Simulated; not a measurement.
## AgBr (Fm-3m): refractive index against wavelength

The refractive index of AgBr (Fm-3m) below the direct gap (2.61 eV on the mesh) is read from one computed spectrum, n = √(Re ε).

It takes space group Fm-3m (No. 225, cubic). Conventional cell: a = 5.740 Å, b = 5.740 Å, c = 5.740 Å, α = 90.00°, β = 90.00°, γ = 90.00°. Ag on site a has 6 Br at 2.87 Å as nearest neighbours. Br on site b has 6 Ag at 2.87 Å as nearest neighbours.

Method: PBE, independent particles, k-mesh 10×10×10 with interpolation inside its cells, Gaussian parameter 0.15 eV.

Launch of the response step: `dft run input.yaml --threads 4 --pin off --max-ram 8192MiB --backend cpu --events-out ev --progress --plain --runs-dir out`. The run took 8 s, on 4 threads of Arm Neoverse V1, on a shared host.

| wavelength (nm) | photon energy E (eV) | n |
| --- | --- | --- |
| 3000 | 0.413 | 2.5383 |
| 2000 | 0.620 | 2.5471 |
| 1550 | 0.800 | 2.5580 |
| 1310 | 0.946 | 2.5692 |
| 1064 | 1.165 | 2.5904 |
| 850 | 1.459 | ? |
| 700 | 1.771 | 2.6856 |

In the single-oscillator model n² − 1 = E₀E_d/(E₀² − E²), so 1/(n² − 1) = E₀/E_d − E²/(E₀E_d) is linear in E².

Working, on the rows shown:

| x = E² (eV²) | y = 1/(n² − 1) |
| --- | --- |
| 0.170801 | 0.183723 |
| 0.384302 | 0.182225 |
| 0.639837 | 0.180396 |
| 0.895757 | 0.178546 |
| 1.35784 | 0.175126 |
| 3.13716 | 0.160967 |

Means: x̄ = 1.0976, ȳ = 0.17683. Σ(x − x̄)(y − ȳ) = -0.04501, Σ(x − x̄)² = 5.846. Slope = -0.04501 / 5.846 = -0.0077; intercept = ȳ − slope · x̄ = 0.18528. Turned back into n, the line misses the rows shown by at most 0.0019.

Problem. What does the fit predict for the withheld row, and how well does it do?

Solution. At x = 2.1276 the line gives y = 0.1689, that is 2.6307. The run gave 2.6285, so the interpolation is off by 0.0022, 1.5 % of the range in the table.

Refitted with all rows, the slope is -0.007657 and the intercept 0.18528. These give E₀ = √(intercept/−slope) = 4.92 eV and E_d = E₀/intercept = 26.6 eV; E₀ is 1.9 times the direct gap. The electronic limit at long wavelengths, without lattice vibrations, is n = √(1 + 1/intercept) = 2.529. The cell comes from an older database entry, whose edges can be off by a per cent or so. Excitons are left out and so are local fields; PBE gaps are as a rule too small. Spin-orbit coupling is left out.
